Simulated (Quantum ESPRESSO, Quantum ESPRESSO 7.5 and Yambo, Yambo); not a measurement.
## CuCl (Nantokite): G0W0 with Yambo, start to end

How does a plane-wave GW calculation on CuCl (Nantokite) run from the first input to the gap?

Calculated with Quantum ESPRESSO 7.5 and Yambo 5.3.0; PBE and many-body steps on it, plane waves.

The database entry behind the starting cell differs from later determinations by our own check (0.1 to 0.3 % short, probably kX units), so it need not match the best structure at ambient conditions.

In doubt: a PseudoDojo file used here is known to give poor structures and forces, which bears on pressures, cells, forces and phonons.

### Step 1. The structure

It takes space group F-43m (No. 216, cubic). The conventional cell has a = 5.406 Å, b = 5.406 Å, c = 5.406 Å, α = 90.00°, β = 90.00°, γ = 90.00°. Nearest to Cu lie 4 Cl at 2.34 Å. Nearest to Cl lie 4 Cu at 2.34 Å. Farther neighbours and most contacts between anions are not listed.

The cell and positions come from the Crystallography Open Database and are kept as given unless a step says otherwise.

### Step 2. Ground state

This step: Quantum ESPRESSO 7.5; DFT, PBE, plane waves, norm-conserving pseudopotentials.

The ground-state density comes first.

Input file pw.in:

```
&control
  calculation = 'scf'
  prefix = 'x'
  outdir = 'o'
  pseudo_dir = 'pseudo'
/
&system
  ibrav = 0
  nat = 2
  ntyp = 2
  ecutwfc = 84.0
  nbnd = 18
  force_symmorphic = .true.
/
&electrons
  conv_thr = 1e-10
  electron_maxstep = 80
  mixing_beta = 0.5
/
ATOMIC_SPECIES
  Cu 63.546 Cu.upf
  Cl 35.45 Cl.upf
CELL_PARAMETERS angstrom
  -0.0000000000 2.7028500000 2.7028500000
  2.7028500000 -0.0000000000 2.7028500000
  2.7028500000 2.7028500000 -0.0000000000
ATOMIC_POSITIONS crystal
  Cu 0.0000000000 0.0000000000 0.0000000000
  Cl 0.2500000000 0.2500000000 0.2500000000
K_POINTS automatic
  6 6 6 0 0 0
```

Run with:

```bash
> OMP_NUM_THREADS=1 mpirun -n 4 pw.x -nk 4 -in pw.in > pw.out
```

The log of the run:

```text
Program PWSCF v.7.5 starts

     This program is part of the open-source Quantum ESPRESSO suite
     for quantum simulation of materials; please cite
         "P. Giannozzi et al., J. Phys.:Condens. Matter 21 395502 (2009);
         "P. Giannozzi et al., J. Phys.:Condens. Matter 29 465901 (2017);
         "P. Giannozzi et al., J. Chem. Phys. 152 154105 (2020);
     in publications or presentations arising from this work. More details at
     Message from routine setup:
     using ibrav=0 with symmetry is DISCOURAGED, use correct ibrav instead

     G-vector sticks info

     bravais-lattice index     =            0
     lattice parameter (alat)  =       7.2233  a.u.
     unit-cell volume          =     266.4971 (a.u.)^3
     number of atoms/cell      =            2
     number of atomic types    =            2
     number of electrons       =        26.00
     number of Kohn-Sham states=           18
     kinetic-energy cutoff     =      84.0000  Ry
     charge density cutoff     =     336.0000  Ry
     scf convergence threshold =      1.0E-10
     mixing beta               =       0.5000
     number of iterations used =            8  plain     mixing
     Exchange-correlation= PBE
                           (   1   4   3   4   0   0   0)

     celldm(1)=   7.223303  celldm(2)=   0.000000  celldm(3)=   0.000000
     celldm(4)=   0.000000  celldm(5)=   0.000000  celldm(6)=   0.000000

     crystal axes: (cart. coord. in units of alat)
               a(1) = (  -0.000000   0.707107   0.707107 )
               a(2) = (   0.707107  -0.000000   0.707107 )
               a(3) = (   0.707107   0.707107  -0.000000 )

     reciprocal axes: (cart. coord. in units 2 pi/alat)
               b(1) = ( -0.707107  0.707107  0.707107 )
               b(2) = (  0.707107 -0.707107  0.707107 )
               b(3) = (  0.707107  0.707107 -0.707107 )
     Pseudo is Norm-conserving + core correction, Zval = 19.0
     Generated using ONCVPSP code by D. R. Hamann
     Using radial grid of 1492 points,  6 beta functions with:
     Pseudo is Norm-conserving + core correction, Zval =  7.0
     Generated using ONCVPSP code by D. R. Hamann
     Using radial grid of 1028 points,  6 beta functions with:
     Cu               19.00    63.54600     Cu( 1.00)
     Cl                7.00    35.45000     Cl( 1.00)

     24 Sym. Ops. (no inversion) found

   Cartesian axes

     site n.     atom                  positions (alat units)
         1        Cu     tau(   1) = (   0.0000000   0.0000000   0.0000000  )
         2        Cl     tau(   2) = (   0.3535534   0.3535534   0.3535534  )

     number of k points=    16
                       cart. coord. in units 2pi/alat
        k(    1) = (   0.0000000   0.0000000   0.0000000), wk =   0.0092593
        k(    2) = (   0.1178511   0.1178511  -0.1178511), wk =   0.0740741
        k(    3) = (   0.2357023   0.2357023  -0.2357023), wk =   0.0740741
        k(    4) = (  -0.3535534  -0.3535534   0.3535534), wk =   0.0370370
        k(    5) = (   0.2357023   0.0000000  -0.0000000), wk =   0.0555556
        k(    6) = (   0.3535534   0.1178511  -0.1178511), wk =   0.2222222
        k(    7) = (  -0.2357023  -0.4714045   0.4714045), wk =   0.2222222
        k(    8) = (  -0.1178511  -0.3535534   0.3535534), wk =   0.2222222
        k(    9) = (   0.0000000  -0.2357023   0.2357023), wk =   0.1111111
        k(   10) = (   0.4714045   0.0000000  -0.0000000), wk =   0.0555556
     [... 4 further rows ...]
        k(   15) = (  -0.1178511  -0.3535534   0.5892557), wk =   0.2222222
        k(   16) = (  -0.7071068   0.2357023   0.0000000), wk =   0.1111111

     Dense  grid:    27725 G-vectors     FFT dimensions: (  45,  45,  45)

     Initial potential from superposition of free atoms

     starting charge      25.9997, renormalised to      26.0000
     Starting wfcs are   14 randomized atomic wfcs +    4 random wfcs

     per-process dynamical memory:    25.8 Mb

     Self-consistent Calculation

     iteration #  1     ecut=    84.00 Ry     beta= 0.50

     Threshold (ethr) on eigenvalues was too large:
     Diagonalizing with lowered threshold

     total energy              =    -412.04303022 Ry
     estimated scf accuracy    <       0.06510669 Ry

     iteration #  2     ecut=    84.00 Ry     beta= 0.50

     total energy              =    -412.06420816 Ry
     estimated scf accuracy    <       0.04481230 Ry

     iteration #  3     ecut=    84.00 Ry     beta= 0.50

     total energy              =    -412.07073423 Ry
     estimated scf accuracy    <       0.00107357 Ry

     iteration #  4     ecut=    84.00 Ry     beta= 0.50

     total energy              =    -412.07090822 Ry
     estimated scf accuracy    <       0.00026718 Ry

     iteration #  5     ecut=    84.00 Ry     beta= 0.50

     total energy              =    -412.07096997 Ry
     estimated scf accuracy    <       0.00005000 Ry

     iteration #  6     ecut=    84.00 Ry     beta= 0.50

     total energy              =    -412.07098227 Ry
     estimated scf accuracy    <       0.00001583 Ry

     iteration #  7     ecut=    84.00 Ry     beta= 0.50

     total energy              =    -412.07098743 Ry
     estimated scf accuracy    <       0.00000475 Ry

     iteration #  8     ecut=    84.00 Ry     beta= 0.50

     total energy              =    -412.07098796 Ry
     estimated scf accuracy    <       0.00000015 Ry

     iteration #  9     ecut=    84.00 Ry     beta= 0.50

     total energy              =    -412.07098803 Ry
     estimated scf accuracy    <       0.00000003 Ry

     iteration # 10     ecut=    84.00 Ry     beta= 0.50

     total energy              =    -412.07098803 Ry
     estimated scf accuracy    <          4.5E-09 Ry

     iteration # 11     ecut=    84.00 Ry     beta= 0.50

     total energy              =    -412.07098803 Ry
     estimated scf accuracy    <          6.7E-10 Ry

     iteration # 12     ecut=    84.00 Ry     beta= 0.50

     End of self-consistent calculation

          k = 0.0000 0.0000 0.0000 (  3479 PWs)   bands (ev):

  -103.4664 -60.9045 -60.9045 -60.9045  -9.4411   2.6623   2.6623   2.6623
     6.1266   6.1266   7.6222   7.6222   7.6222   8.1554  14.2633  14.2633
    14.2633  19.0394

          k = 0.1179 0.1179-0.1179 (  3482 PWs)   bands (ev):

  -103.4664 -60.9046 -60.9045 -60.9045  -9.3348   2.1625   2.6692   2.6692
     6.1146   6.1146   7.0930   7.4968   7.4968   9.1595  13.7750  14.5814
    14.5814  18.3956

          k = 0.2357 0.2357-0.2357 (  3464 PWs)   bands (ev):

  -103.4664 -60.9048 -60.9045 -60.9045  -9.1095   1.3303   2.6775   2.6775
     6.1435   6.1435   6.5098   7.2227   7.2227  10.2641  13.8221  14.7938
    14.7938  18.8541

          k =-0.3536-0.3536 0.3536 (  3444 PWs)   bands (ev):

     [... further k-points ...]

     highest occupied, lowest unoccupied level (ev):     7.6222    8.1554

!    total energy              =    -412.07098803 Ry
     estimated scf accuracy    <          1.5E-11 Ry

     The total energy is the sum of the following terms:
     one-electron contribution =    -321.44839033 Ry
     hartree contribution      =     170.02892438 Ry
     xc contribution           =     -55.75201323 Ry
     ewald contribution        =    -204.89950885 Ry

     convergence has been achieved in  12 iterations

     XML data file, charge density, pseudopotentials, collected wavefunctions

=------------------------------------------------------------------------------=
   JOB DONE.
=------------------------------------------------------------------------------=
```

Elapsed: 7.5 s, on 4 MPI ranks of Arm Neoverse V1, shared host; peak memory 0.25 GiB; 30 s of CPU time.

Numbers from this step:

- total energy: -5606.5114 eV
- gap: 0.5332 eV
- k of the valence top: 0, 0, 0
- k of the conduction bottom: 0, 0, 0
- least direct gap: 0.5332 eV

The gap is direct, at Γ.

### Step 3. Bands along the symmetry lines

The cheap functional maps the bands first; the places of the edges decide which points the dearer methods must see.

Input file pw.in:

```
&control
  calculation = 'bands'
  prefix = 'x'
  outdir = 'o'
  pseudo_dir = 'pseudo'
/
&system
  ibrav = 0
  nat = 2
  ntyp = 2
  ecutwfc = 84.0
  nbnd = 19
  force_symmorphic = .true.
/
&electrons
  conv_thr = 1e-9
  electron_maxstep = 80
  diago_full_acc = .true.
  diago_thr_init = 5e-6
/
ATOMIC_SPECIES
  Cu 63.546 Cu.upf
  Cl 35.45 Cl.upf
CELL_PARAMETERS angstrom
  -0.0000000000 2.7028500000 2.7028500000
  2.7028500000 -0.0000000000 2.7028500000
  2.7028500000 2.7028500000 -0.0000000000
ATOMIC_POSITIONS crystal
  Cu 0.0000000000 0.0000000000 0.0000000000
  Cl 0.2500000000 0.2500000000 0.2500000000
K_POINTS crystal
  50
  0.00000000 0.00000000 0.00000000 1
  -0.06250000 -0.06250000 0.00000000 1
  -0.12500000 -0.12500000 0.00000000 1
  -0.18750000 -0.18750000 0.00000000 1
  -0.25000000 -0.25000000 0.00000000 1
  -0.31250000 -0.31250000 0.00000000 1
  -0.37500000 -0.37500000 0.00000000 1
  -0.43750000 -0.43750000 0.00000000 1
  -0.50000000 -0.50000000 0.00000000 1
  -0.48437500 -0.48437500 0.03125000 1
  -0.46875000 -0.46875000 0.06250000 1
  -0.45312500 -0.45312500 0.09375000 1
  -0.43750000 -0.43750000 0.12500000 1
  -0.42187500 -0.42187500 0.15625000 1
  -0.40625000 -0.40625000 0.18750000 1
  -0.39062500 -0.39062500 0.21875000 1
  -0.37500000 -0.37500000 0.25000000 1
  -0.37500000 0.00000000 0.37500000 1
  -0.32812500 0.00000000 0.32812500 1
  -0.28125000 0.00000000 0.28125000 1
  -0.23437500 0.00000000 0.23437500 1
  -0.18750000 0.00000000 0.18750000 1
  -0.14062500 0.00000000 0.14062500 1
  -0.09375000 0.00000000 0.09375000 1
  -0.04687500 0.00000000 0.04687500 1
  0.00000000 0.00000000 0.00000000 1
  0.00000000 0.00000000 0.06250000 1
  0.00000000 0.00000000 0.12500000 1
  0.00000000 0.00000000 0.18750000 1
  0.00000000 0.00000000 0.25000000 1
  0.00000000 0.00000000 0.31250000 1
  0.00000000 0.00000000 0.37500000 1
  0.00000000 0.00000000 0.43750000 1
  -0.00000000 -0.00000000 0.50000000 1
  -0.06250000 -0.03125000 0.46875000 1
  -0.12500000 -0.06250000 0.43750000 1
  -0.18750000 -0.09375000 0.40625000 1
  -0.25000000 -0.12500000 0.37500000 1
  -0.31250000 -0.15625000 0.34375000 1
  -0.37500000 -0.18750000 0.31250000 1
  -0.43750000 -0.21875000 0.28125000 1
  -0.50000000 -0.25000000 0.25000000 1
  -0.50000000 -0.28125000 0.21875000 1
  -0.50000000 -0.31250000 0.18750000 1
  -0.50000000 -0.34375000 0.15625000 1
  -0.50000000 -0.37500000 0.12500000 1
  -0.50000000 -0.40625000 0.09375000 1
  -0.50000000 -0.43750000 0.06250000 1
  -0.50000000 -0.46875000 0.03125000 1
  -0.50000000 -0.50000000 0.00000000 1
```

The log of the run:

```text
[banner, memory and clock lines left out]
Program PWSCF v.7.5 starts

     Atomic positions and unit cell read from directory:
     o/x.save/

     Message from routine setup:
     using ibrav=0 with symmetry is DISCOURAGED, use correct ibrav instead

     G-vector sticks info

     bravais-lattice index     =            0
     lattice parameter (alat)  =       7.2233  a.u.
     unit-cell volume          =     266.4971 (a.u.)^3
     number of atoms/cell      =            2
     number of atomic types    =            2
     number of electrons       =        26.00
     number of Kohn-Sham states=           19
     kinetic-energy cutoff     =      84.0000  Ry
     charge density cutoff     =     336.0000  Ry
     Exchange-correlation= PBE
                           (   1   4   3   4   0   0   0)

     celldm(1)=   7.223303  celldm(2)=   0.000000  celldm(3)=   0.000000
     celldm(4)=   0.000000  celldm(5)=   0.000000  celldm(6)=   0.000000

     crystal axes: (cart. coord. in units of alat)
               a(1) = (  -0.000000   0.707107   0.707107 )
               a(2) = (   0.707107  -0.000000   0.707107 )
               a(3) = (   0.707107   0.707107  -0.000000 )

     reciprocal axes: (cart. coord. in units 2 pi/alat)
               b(1) = ( -0.707107  0.707107  0.707107 )
               b(2) = (  0.707107 -0.707107  0.707107 )
               b(3) = (  0.707107  0.707107 -0.707107 )
     Pseudo is Norm-conserving + core correction, Zval = 19.0
     Generated using ONCVPSP code by D. R. Hamann
     Using radial grid of 1492 points,  6 beta functions with:
     Pseudo is Norm-conserving + core correction, Zval =  7.0
     Generated using ONCVPSP code by D. R. Hamann
     Using radial grid of 1028 points,  6 beta functions with:
     Cu               19.00    63.54600     Cu( 1.00)
     Cl                7.00    35.45000     Cl( 1.00)

     24 Sym. Ops. (no inversion) found

   Cartesian axes

     site n.     atom                  positions (alat units)
         1        Cu     tau(   1) = (   0.0000000   0.0000000   0.0000000  )
         2        Cl     tau(   2) = (   0.3535534   0.3535534   0.3535534  )

     number of k points=    50
                       cart. coord. in units 2pi/alat
        k(    1) = (   0.0000000   0.0000000   0.0000000), wk =   0.0400000
        k(    2) = (   0.0000000   0.0000000  -0.0883883), wk =   0.0400000
        k(    3) = (   0.0000000   0.0000000  -0.1767767), wk =   0.0400000
[...]
[... 38 further rows ...]
        k(   49) = (   0.0441942  -0.0000000  -0.7071068), wk =   0.0400000
        k(   50) = (   0.0000000   0.0000000  -0.7071068), wk =   0.0400000

     Dense  grid:    27725 G-vectors     FFT dimensions: (  45,  45,  45)

     The potential is recalculated from file :
     o/x.save/charge-density

     Starting wfcs are   14 randomized atomic wfcs +    5 random wfcs

     Band Structure Calculation

     End of band structure calculation

          k = 0.0000 0.0000 0.0000 (  3479 PWs)   bands (ev):

  -103.4665 -60.9046 -60.9046 -60.9046  -9.4411   2.6623   2.6623   2.6623
     6.1266   6.1266   7.6222   7.6222   7.6222   8.1554  14.2633  14.2633
    14.2633  19.0394  19.0395

          k = 0.0000 0.0000-0.0884 (  3483 PWs)   bands (ev):

  -103.4665 -60.9046 -60.9046 -60.9046  -9.4199   2.5682   2.6568   2.6568
[...]
14.3672  18.5788  19.0708

          k = 0.0000 0.0000-0.1768 (  3475 PWs)   bands (ev):

[...]
14.6695  17.6173  19.1633

          k =-0.0000 0.0000-0.2652 (  3487 PWs)   bands (ev):

[...]
k = 0.0000 0.0000-0.3536 (  3479 PWs)   bands (ev):

[...]
k = 0.0000-0.0000-0.4419 (  3467 PWs)   bands (ev):

[...]
k =-0.0000 0.0000-0.5303 (  3451 PWs)   bands (ev):

[...]
k = 0.0000-0.0000-0.6187 (  3443 PWs)   bands (ev):

[...]
k = 0.5303-0.0000-0.5303 (  3444 PWs)   bands (ev):

[...]
k = 0.0000 0.0000 0.0000 (  3479 PWs)   bands (ev):

[...]
k = 0.1326 0.0000-0.7071 (  3448 PWs)   bands (ev):

[...]
k = 0.0884-0.0000-0.7071 (  3452 PWs)   bands (ev):

[...]
k = 0.0442-0.0000-0.7071 (  3458 PWs)   bands (ev):

[...]
18.3747  18.5952  20.2421

          k = 0.0000 0.0000-0.7071 (  3490 PWs)   bands (ev):

  -103.4665 -60.9051 -60.9048 -60.9048  -8.8450   1.0101   2.5332   2.5332
     5.9991   6.2344   6.3166   6.5166   6.5166  11.0414  12.0577  16.3816
    18.5827  18.5827  20.1345

     XML data file, pseudopotentials, collected wavefunctions
```

Run time: 5.9 s. Hardware: 4 MPI ranks; peak memory 0.22 GiB.

Numbers from this step:

| Property | Result |
| --- | --- |
| gap | 0.5333 eV |
| k of the valence top | 0, 0, 0 |
| k of the conduction bottom | 0, 0, 0 |
| least direct gap | 0.5333 eV |

The gap is 0.533 eV, as in the run before at this level.

The electronic bands at the labelled points (eV, zero at the top of the highest filled band):

```
    point  band 10  band 11  band 12  band 13  band 14  band 15  band 16  band 17
        Γ    -1.50     0.00     0.00     0.00     0.53     6.64     6.64     6.64
  halfway    -1.40    -0.64    -0.60    -0.60     2.81     4.95     8.15     8.15
        X    -1.39    -1.31    -1.11    -1.11     3.42     4.44     8.76    10.96
  halfway    -1.42    -1.35    -1.04    -1.04     3.70     4.63     8.52    10.18
        U    -1.42    -1.34    -1.03    -0.88     4.19     5.09     8.04     9.13
jump to K    -1.42    -1.34    -1.03    -0.88     4.19     5.09     8.04     9.13
  halfway    -1.44    -0.92    -0.73    -0.26     2.99     5.91     6.68     7.45
        Γ    -1.50     0.00     0.00     0.00     0.53     6.64     6.64     6.64
  halfway    -1.50    -0.84    -0.26    -0.26     2.19     6.00     7.14     7.14
        L    -1.42    -1.37    -0.57    -0.57     2.88     6.80     7.08     7.08
  halfway    -1.47    -1.32    -0.90    -0.69     4.13     5.57     6.98     8.22
        W    -1.59    -1.32    -1.12    -0.79     5.03     5.20     7.39     7.77
  halfway    -1.52    -1.32    -1.11    -0.91     4.04     4.77     8.30     9.07
        X    -1.39    -1.31    -1.11    -1.11     3.42     4.44     8.76    10.96
```

[end of part 1 of 2]

[Paths, hosts, dates, memory and timing lines, banners, echoed tables and standing remarks are left out of the program output.]

[Logs are printed without paths, hosts, clocks, repeated set-up lines and the standing remarks that a program may print on its own settings, such as how far it seeks lower states.]

[Runs of the session that timed out or met a known fault of the program may be left out.]

[Hosts, paths, dates, database ids (printed as entryN), source tags and the programs' standing remarks are cut or masked in the printed files.]
